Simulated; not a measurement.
## How little is enough? Convergence of the optics of PbO2 (model structure)

Which mesh, basis and number of bands does the spectrum of PbO2 (model structure) need?

Main program and level: unnamed code; DFT, PBE, plane-wave PAW, default files, scalar-relativistic, independent-particle optical response without local fields.

### Step 1. The starting structure

The cell holds 3 atoms: 1 Pb and 2 O. Cell: a = 3.309 Å, b = 3.309 Å, c = 27.956 Å, α = 90.0°, β = 90.0°, γ = 60.0°. All Sn replaced by Pb in a single layer of SnO2. Vacuum lies along c. The height across the vacuum is the one that the program set for its solve, not the one typed.

### Step 2. Relaxation

Spectra hang on bond lengths, so the cell is first brought to its minimum.

File input.yaml:

```yaml
crystal:
  lattice:
    - [3.30937203, 0.0, 0.0]
    - [1.65468602, 2.86600025, 0.0]
    - [0.0, 0.0, 18.03074667]
  atoms:
    - { symbol: Pb, position: [0.33333333, 0.33333333, 0.5] }
    - { symbol: O, position: [0.0, 0.0, 0.44237743] }
    - { symbol: O, position: [0.66666667, 0.66666667, 0.55762257] }
  periodic: [true, true, false]
kpoints:
  mp_grid: { grid: [8, 8, 1] }
scf:
  occupations: { method: fermi_dirac, width: 0.05 }
hamiltonian:
  xc: pbe
  pseudopotentials: { kind: paw }
output:
  forces: true
  stress: true
relax:
  f_tol: 0.02
  max_steps: 50
  cell: {}
```

On the command line:

```console
dft run input.yaml --threads 4 --pin off --max-ram 8192MiB --backend cpu --events-out ev --progress --plain --runs-dir out
```

Numbers of over 12 decimals in the logs are rounded to 6 here.

Output:

```text
[...]
F+E_penalty+E_count = -13038.43642473 eV   max|allowed force component| = 4.045e-4 eV/Å   (the final SCF, on the basis selected at the relaxed cell)
  cell:  # Å, volume = 282.0617 Å³
    - [3.413265, -2.9773763092927877e-9, 0]
    - [1.706632, 2.955974, 0]
    - [0, 0, 27.955912]
  atoms:
    - { symbol: Pb, position: [0.333333, 0.333333, 0.322485] }
    - { symbol: O, position: [0, 0, 0.284500] }
    - { symbol: O, position: [0.666667, 0.666667, 0.360471] }
[key lines of the parts left out:]
SCF converged after 5 iterations
Free energy (F): -13038.436425 eV
Fermi energy:    -7.365869 eV
P = ½ c Tr σ = 0.0267 N/m
```

Elapsed: 4.8 s, on 4 threads of Intel Xeon Platinum 8559C (Emerald Rapids), shared host; peak memory 0.58 GiB.

The relaxation ends with a largest force component of 4.0e-4 eV/Å.

### Step 3. Ground state and bands

First the ground state: is it a metal or has it a gap?

File input.yaml:

```yaml
crystal:
  lattice:
    - [3.4132645449, -3.0e-09, 0.0]
    - [1.706632275, 2.9559738042, 0.0]
    - [0.0, 0.0, 17.12]
  atoms:
    - { symbol: Pb, position: [0.3333333333, 0.3333333333, 0.5] }
    - { symbol: O, position: [0.0, 0.0, 0.4379715012] }
    - { symbol: O, position: [0.6666666667, 0.6666666667, 0.5620284988] }
kpoints:
  mp_grid: { grid: [8, 8, 1] }
  band_path:
    path:
      - [0.0, 0.0, 0.0]
      - [0.0, -0.5, 0.0]
      - [0.33333333, -0.33333333, 0.0]
      - [0.0, 0.0, 0.0]
    npoints: 16
scf:
  occupations: { method: fermi_dirac, width: 0.05 }
  n_extra_bands: 7
hamiltonian:
  xc: pbe
  pseudopotentials: { kind: paw }
output:
  forces: true
  stress: true
  populations: true
  write_bands: true
```

Output:

```text
[...]
Crystal: 3 atoms, lattice volume = 172.733 Å³
Basis set: ecut = 420 eV, 3381 PW (Γ), exchange–correlation on 48×48×240 points (8 copies of the dense FFT grid, shifted against one another)
Bands: 20, of which v1, the nominal top of the filled ones, is band 13 counted from 1 (12 counted from 0)
[...]
k-points: 10 of 64
[...]
SCF 1 converged in 7 iterations: F = -13038.436353 eV  dr2 = 1.21e-10
[...]
SCF converged after 7 iterations
[...]
Free energy (F): -13038.436353 eV
[...]
Fermi energy:    -3.485622 eV
[...]
```

It took 1.3 s on 4 threads; peak memory 0.5 GiB; 4.2 s of CPU time.

There is a gap, 1.28 eV on the path, so no carriers' term is needed.

### Step 4. Spectrum

With the density converged, the vertical transitions are summed over the zone.

input.yaml, the sections that differ from step 3:

```yaml
kpoints:
  mp_grid: { grid: [8, 8, 1] }
scf:
  occupations: { method: fixed }
output:
  optics:
    e_range: [0, 15]
    de: 0.05
    sigma: 0.15
    nscf_kmesh: { grid: [18, 18, 1] }
    bands: { spectra_wanted_up_to: 15 }
# crystal, hamiltonian: as in step 3
```

Output:

```text
[...]
Crystal: 3 atoms, lattice volume = 172.733 Å³
Basis set: ecut = 420 eV, 3381 PW (Γ)
Bands: 17, of which v1, the nominal top of the filled ones, is band 13 counted from 1 (12 counted from 0)
[...]
k-points: 10 of 64
[...]
SCF 1 converged in 9 iterations: F = -13038.436405 eV  dr2 = 6.05e-13
[...]
SCF converged after 9 iterations
Free energy (F): -13038.436405 eV
[...]
Fermi energy:    -4.209789 eV
[...]
(head of the table of spectra)
# eps_inf(xx yy zz) = 2.604192 2.604192 2.090977
# eps_inf_bands = all
# eps_inf_summed_bands(xx yy zz) = 2.535482 2.535482 2.021996
# eps_inf_completed(xx yy zz) = 2.604192 2.604192 2.090977
# k_sum = mesh_cells
# eps2_relative_error = 0.0007
# eps_inf_relative_error = 0.0038
# f_sum_n_eff(xx yy zz) = 12.252729 12.252729 12.152189 of n_electrons = 26.000000
# f_sum_n_eff_momentum_only(xx yy zz) = 10.155948 10.155948 9.747286
# n_bands = 41
# n_bands_set_by = photon_energy
# valid_up_to_ev = 20.163238
# evaluated_top_ev = 43.000000
# all_electron_strengths = true
# band_completion = completed
# lanczos_steps = 9
# wanted_up_to_ev = 15.000000
# change_inside_cells = 0.0004 (estimated)
```

The job ended after 8.6 s (4 threads; peak memory 0.82 GiB; 32 s of CPU time).

The absorbance of the free sheet, E ∥ x or y has structure finer than the step of the table below, so its rows give means over 0.5 eV, whole bins alone (the curve runs from 0 to 15 eV). Peaks (eV: height): 5.75: 12.5, 6.85: 19.0, 11.35: 8.74.

Absorbance of the free sheet, E ∥ x or y against photon energy; means over each step:

```tsv
photon energy (eV)	absorbance of the free sheet, E ∥ x or y (%)
1.0	0
1.5	0.0378
2.0	0.398
2.5	2.82
3.0	4.14
3.5	3.89
4.0	3.64
4.5	4.14
5.0	4.44
5.5	8.42
6.0	10.4
6.5	11.2
7.0	13.9
7.5	5.09
8.0	3.28
8.5	3.20
9.0	2.99
9.5	2.59
10.0	4.23
10.5	4.99
11.0	6.58
11.5	7.62
12.0	5.10
12.5	4.27
13.0	4.77
13.5	5.60
14.0	5.53
14.5	5.28
```

### Step 5. K-mesh of the sum at mesh points

A plain sum over mesh points converges slowly, because sharp features of the joint density of states are sampled at few places.

input.yaml, as its differences from that of step 4:

```diff
@@ -21,3 +21,4 @@
     sigma: 0.15
-    nscf_kmesh: { grid: [18, 18, 1] }
+    nscf_kmesh: { grid: [8, 8, 1] }
+    kdotp_interpolation: "off"
     bands: { spectra_wanted_up_to: 15 }
```

The other runs of the series differ from it in this setting alone.

```tsv
k-mesh of the sum at mesh points	static polarisability along x (Å)	against the last (%)	curve against the last (%)	time	memory (GiB)
8×8×1	2.19	+0.18	47.8	2.4 s	0.46
10×10×1	2.187	+0.03	26.7	2.8 s	0.49
13×13×1	2.186	+0.00	19.5	3.6 s	0.53
18×18×1	2.186	+0.00	9.5	5.5 s	0.65
24×24×1	2.186	+0.00	3.6	7.8 s	0.8
33×33×1	2.186	+0.00	0.0	13 s	1.1
```

The curve's departure is the area between Im ε of a run and of the last, over the area under the last, as far as both reach. Times are for 4 threads of Intel Xeon Platinum 8559C (Emerald Rapids), shared host.

The absorbance of the free sheet has structure finer than the step of the table below, so its rows give means over 0.5 eV, whole bins alone (the curve runs from 0 to 15 eV). Peaks (eV: height): 8×8×1 3.25: 10.7, 4.55: 8.24, 5.40: 11.1, 6.00: 18.6, 6.75: 22.8, 7.40: 15.2, 11.05: 9.41; 18×18×1 3.00: 5.24, 5.80: 12.9, 6.85: 19.1, 8.30: 4.58, 11.40: 8.99; 33×33×1 5.75: 12.4, 6.85: 19.0, 11.35: 8.75.

The runs together. Absorbance of the free sheet against photon energy; means over each step:

```tsv
photon energy (eV)	8×8×1 (%)	18×18×1 (%)	33×33×1 (%)
1.0	0	0	0
1.5	3.7e-4	0.0386	0.0378
2.0	0.642	0.394	0.397
2.5	2.34	2.86	2.82
3.0	4.61	4.11	4.13
3.5	3.88	3.96	3.90
4.0	2.22	3.50	3.65
4.5	6.02	4.14	4.11
5.0	2.70	4.50	4.46
5.5	8.01	8.36	8.42
6.0	12.0	10.5	10.4
6.5	10.5	11.1	11.2
7.0	10.6	13.7	13.9
7.5	8.02	5.22	5.08
8.0	1.64	3.32	3.28
8.5	4.60	3.15	3.19
9.0	1.86	3.11	2.99
9.5	2.51	2.55	2.60
10.0	5.01	4.21	4.22
10.5	4.04	5.03	4.99
11.0	7.55	6.52	6.58
11.5	7.09	7.62	7.61
12.0	5.34	5.12	5.10
12.5	4.18	4.27	4.27
13.0	4.59	4.76	4.78
13.5	5.39	5.61	5.59
14.0	6.28	5.55	5.53
14.5	4.02	5.19	5.27
```

Even the cheapest run, 8×8×1, lies within 1 % of the last. The whole curve is within 5 % from 24×24×1 on.

### Step 6. K-mesh with k·p interpolation

Interpolation inside the mesh's cells should converge on much coarser meshes.

input.yaml, as its differences from that of step 5:

```diff
@@ -21,4 +21,3 @@
     sigma: 0.15
-    nscf_kmesh: { grid: [8, 8, 1] }
-    kdotp_interpolation: "off"
+    nscf_kmesh: { grid: [9, 9, 1] }
     bands: { spectra_wanted_up_to: 15 }
```

The other runs of the series differ from it in this setting alone.

```tsv
k-mesh with k·p interpolation	static polarisability along x (Å)	against the last (%)	main peak (eV)	curve against the last (%)	time	memory (GiB)
9×9×1	2.185	-0.01	6.83	0.0	4.4 s	0.67
15×15×1	2.186	-0.00	6.83	0.0	7.8 s	0.79
18×18×1	2.185	-0.01	6.83	0.0	8.6 s	0.82
27×27×1	2.186	+0.00	6.83	0.0	15 s	1.1
```

Times are for 4 threads of Intel Xeon Platinum 8559C (Emerald Rapids), shared host.

The absorbance of the free sheet has structure finer than the step of the table below, so its rows give means over 0.5 eV, whole bins alone (the curve runs from 0 to 15 eV). Peaks (eV: height): 9×9×1 5.75: 12.5, 6.85: 19.0, 11.35: 8.74; 18×18×1 5.75: 12.5, 6.85: 19.0, 11.35: 8.74; 27×27×1 5.75: 12.5, 6.85: 19.0, 11.35: 8.74.

The runs together. Absorbance of the free sheet against photon energy; means over each step:

```tsv
photon energy (eV)	9×9×1 (%)	18×18×1 (%)	27×27×1 (%)
1.0	0	0	0
1.5	0.0378	0.0378	0.0379
2.0	0.398	0.398	0.398
2.5	2.82	2.82	2.82
3.0	4.14	4.14	4.14
3.5	3.89	3.89	3.89
4.0	3.64	3.64	3.64
4.5	4.14	4.14	4.14
5.0	4.44	4.44	4.44
5.5	8.42	8.42	8.42
6.0	10.4	10.4	10.4
6.5	11.2	11.2	11.2
7.0	13.9	13.9	13.9
7.5	5.09	5.09	5.09
8.0	3.28	3.28	3.28
8.5	3.20	3.20	3.20
9.0	2.99	2.99	2.99
9.5	2.59	2.59	2.59
10.0	4.23	4.23	4.23
10.5	4.99	4.99	4.98
11.0	6.58	6.58	6.58
11.5	7.62	7.62	7.61
12.0	5.10	5.10	5.10
12.5	4.28	4.27	4.27
13.0	4.77	4.77	4.77
13.5	5.60	5.60	5.60
14.0	5.53	5.53	5.53
14.5	5.28	5.28	5.28
```

Even the cheapest run, 9×9×1, lies within 1 % of the last. The whole curve is within 5 % from 9×9×1 on.

### Step 7. Number of bands

Each empty band adds transitions at higher energy and a little to the static response.

input.yaml, as its differences from that of step 6:

```diff
@@ -21,3 +21,3 @@
     sigma: 0.15
-    nscf_kmesh: { grid: [9, 9, 1] }
-    bands: { spectra_wanted_up_to: 15 }
+    nscf_kmesh: { grid: [18, 18, 1] }
+    bands: { spectra_wanted_up_to: 6 }
```

The other runs of the series differ from it in this setting alone.

```tsv
number of bands	polarisability from the summed bands alone (angstrom)	against the last (%)	time	memory (GiB)
20 bands	1.929	-11.42	7.1 s	0.65
27 bands	2.038	-6.38	8.2 s	0.71
41 bands	2.092	-3.92	8.6 s	0.82
81 bands	2.154	-1.07	14 s	1.1
158 bands	2.177	+0.00	29 s	1.5
```

Times are for 4 threads of Intel Xeon Platinum 8559C (Emerald Rapids), shared host.

The absorbance of the free sheet, 20 bands = 41 bands = 158 bands has structure finer than the step of the table below, so its rows give means over 0.25 eV, whole bins alone (the curve runs from 0 to 6.85 eV). Peaks (eV: height): 5.750: 12.5.

The runs together. Table of absorbance of the free sheet, 20 bands = 41 bands = 158 bands by photon energy; means over each step:

photon energy (eV), absorbance of the free sheet, 20 bands = 41 bands = 158 bands (%) and a bar:
```
     1.25        0.0 
     1.50        0.0 
     1.75        0.2 
     2.00        0.4 #
     2.25        0.9 ##
     2.50        3.0 ########
     2.75        4.1 ##########
     3.00        4.1 ##########
     3.25        4.2 ###########
     3.50        3.9 ##########
     3.75        3.5 #########
     4.00        3.6 #########
     4.25        4.1 ##########
     4.50        4.2 ##########
     4.75        4.0 ##########
     5.00        4.4 ###########
     5.25        5.2 #############
     5.50        8.2 #####################
     5.75       11.9 ##############################
     6.00       10.2 ##########################
     6.25        8.9 ######################
     6.50       10.4 ##########################
```

The last two runs still differ by 1.1 %, so the number of bands isn't converged to 1 % within this series. With the program's estimate for the higher bands added, the runs give 2.185 to 2.186, so the estimate removes most of this error.

### Step 8. Basis size

The basis has to describe filled and empty states alike.

input.yaml, as its differences from that of step 7:

```diff
@@ -16,2 +16,4 @@
   pseudopotentials: { kind: paw }
+basis:
+  ecutwfc: 230.0
 output:
@@ -22,2 +24,2 @@
     nscf_kmesh: { grid: [18, 18, 1] }
-    bands: { spectra_wanted_up_to: 6 }
+    bands: { spectra_wanted_up_to: 15 }
```

The other runs of the series differ from it in this setting alone.

```tsv
basis size	static polarisability along x (Å)	against the last (%)	main peak (eV)	curve against the last (%)	time	memory (GiB)
230 eV	2.178	-0.34	6.88	9.3	5.6 s	0.64
290 eV	2.205	+0.85	6.82	2.7	6.2 s	0.71
360 eV	2.184	-0.07	6.83	0.4	7.8 s	0.76
420 eV	2.185	-0.02	6.83	0.1	8.6 s	0.82
520 eV	2.186	-0.01	6.83	0.1	13 s	0.98
670 eV	2.186	+0.00	6.83	0.0	19 s	1.2
```

Times are for 4 threads of Intel Xeon Platinum 8559C (Emerald Rapids), shared host.

Even the cheapest run, 230 eV, lies within 1 % of the last. The whole curve is within 5 % from 290 eV on.

### Step 9. K-mesh of the static perturbation run

This series holds local fields and the functional's kernel, unlike the sums above. Perturbation theory needs no empty bands, but the field response converges with the mesh more slowly than the energy.

File input.yaml:

```yaml
crystal:
  lattice:
    - [3.4132645449, -3.0e-09, 0.0]
    - [1.706632275, 2.9559738042, 0.0]
    - [0.0, 0.0, 17.12]
  atoms:
    - { symbol: Pb, position: [0.3333333333, 0.3333333333, 0.5] }
    - { symbol: O, position: [0.0, 0.0, 0.4379715012] }
    - { symbol: O, position: [0.6666666667, 0.6666666667, 0.5620284988] }
  periodic: [true, true, false]
kpoints:
  mp_grid: { grid: [5, 5, 1] }
scf:
  occupations: { method: fixed }
hamiltonian:
  xc: pbe
  pseudopotentials: { kind: paw }
dielectric:
  field_mesh: kpoints
```

The other runs of the series differ from it in this setting alone.

```tsv
k-mesh of the static perturbation run	static polarisability along x (Å)	against the last (%)	time	memory (GiB)
5×5×1	2.059	-1.87	4.9 s	0.69
7×7×1	2.088	-0.48	7.4 s	0.78
9×9×1	2.096	-0.12	11 s	0.91
13×13×1	2.098	+0.00	21 s	1.3
```

Times are for 4 threads of Intel Xeon Platinum 8559C (Emerald Rapids), shared host.

From 7×7×1 on, the result stays within 1 % of the last run, at 36 % of its time.

### Step 10. Outcome

| Quantity | Value |
| --- | --- |
| k-mesh of the sum at mesh points | 8×8×1 (2.190 Å, 2.4 s) |
| k-mesh with k·p interpolation | 9×9×1 (2.185 Å, 4.4 s) |
| number of bands | not converged (2.177 angstrom, 29 s) |
| basis size | 230 eV (2.178 Å, 5.6 s) |
| k-mesh of the static perturbation run | 7×7×1 (2.088 Å, 7.4 s) |

What this shows: Settings that hold the static response within 1 %: k-mesh of the static perturbation run: 7×7×1; basis size: 230 eV; k-mesh of the sum at mesh points: 8×8×1; k-mesh with k·p interpolation: 9×9×1. Not converged here: number of bands (summed bands alone). The static response is most sensitive to the number of bands (summed bands alone), where the cheapest run is off by 11.4 %. For the whole curve within 5 %: k-mesh of the sum at mesh points: 24×24×1; k-mesh with k·p interpolation: 9×9×1; basis size: 290 eV. Converging each setting alone doesn't prove that they hold together. Convergence concerns the numerics only. In the base spectrum excitons and phonon-assisted transitions are missing, and so are local fields; PBE gaps are as a rule too small, which pulls the onset down and the polarisability up, while the missing spin-orbit coupling works the other way with such heavy atoms. In the base run ε includes the program's bounded estimate of what the bands above those summed add. Spin-orbit coupling is left out although heavy atoms are present. In the base run the cell is 17.1 Å high, and the in-plane polarisability is (ε − 1) times that height over 4π; a run in another cell uses its own height.

[Logs are printed without paths, hosts, clocks, repeated set-up lines and the standing remarks that a program may print on its own settings, such as how far it seeks lower states.]

[Hosts, paths, dates, database ids (printed as entryN), source tags and the programs' standing remarks are cut or masked in the printed files.]
